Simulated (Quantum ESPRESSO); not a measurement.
Entries from a set of simulations; values are calculated unless marked as measured.

```json
{"subject": "BaCoS2: which magnetic order is lowest", "lattice_ang": [[3.2206, -3.2463, 0.0], [3.2206, 3.2463, 0.0], [0.0, 0.0, 8.9406]], "atoms": [["Ba", 0.75, 0.25, 0.1981], ["Ba", 0.25, 0.75, 0.8019], ["Co", 0.75, 0.25, 0.5932], ["Co", 0.25, 0.75, 0.4068], ["S", 0.75, 0.25, 0.8496], ["S", 0.25, 0.75, 0.1504], ["S", 0.75, 0.75, 0.5], ["S", 0.25, 0.25, 0.5]], "method": "PBEsol with U = 3.5 eV on Co d (ortho-atomic projectors); plane waves with GBRV 1.5 PBEsol potentials, no spin-orbit coupling, projections on orthogonalised atomic orbitals (and 2 further levels or steps)", "program": "Quantum ESPRESSO 7.5", "settings_of_one_run": "GBRV 1.5 PBEsol, cutoff 544.23 eV, 4×4×2 k-mesh, 55 bands, fermi-dirac occupations, smearing width 0.05 eV, collinear spin, SCF threshold 1.60e-8, Hubbard form dudarev, Hubbard projectors ortho-atomic, starting moments 0 0 3 -3 0 0 0 0 μB", "cost": "4 runs, 7.5 min in all on 4 MPI ranks of Arm Neoverse V1, shared host (the runs of this entry)", "notes": "This is the lowest of 2 collinear or spinless starts, no proof of the ground state.", "results": {"lowest_state_found": "antiferromagnetic (from antiferro +-)", "largest_site_moment": "2.42 μB", "next_state_with_moments": "ferromagnetic, 13.6 meV a seeded atom higher"}}
```

[Logs and program files are shortened in this print: banners, set-up blocks, solver, clock and traceback lines can be left out without a mark of their own.]

[Logs are printed without paths, hosts, clocks, repeated set-up lines and the standing remarks that a program may print on its own settings, such as how far it seeks lower states.]

[Hosts, paths, dates, database ids (printed as entryN), source tags and the programs' standing remarks are cut or masked in the printed files.]

[Where a cell is said to come from a database of computed structures, the database is the Materials Project.]
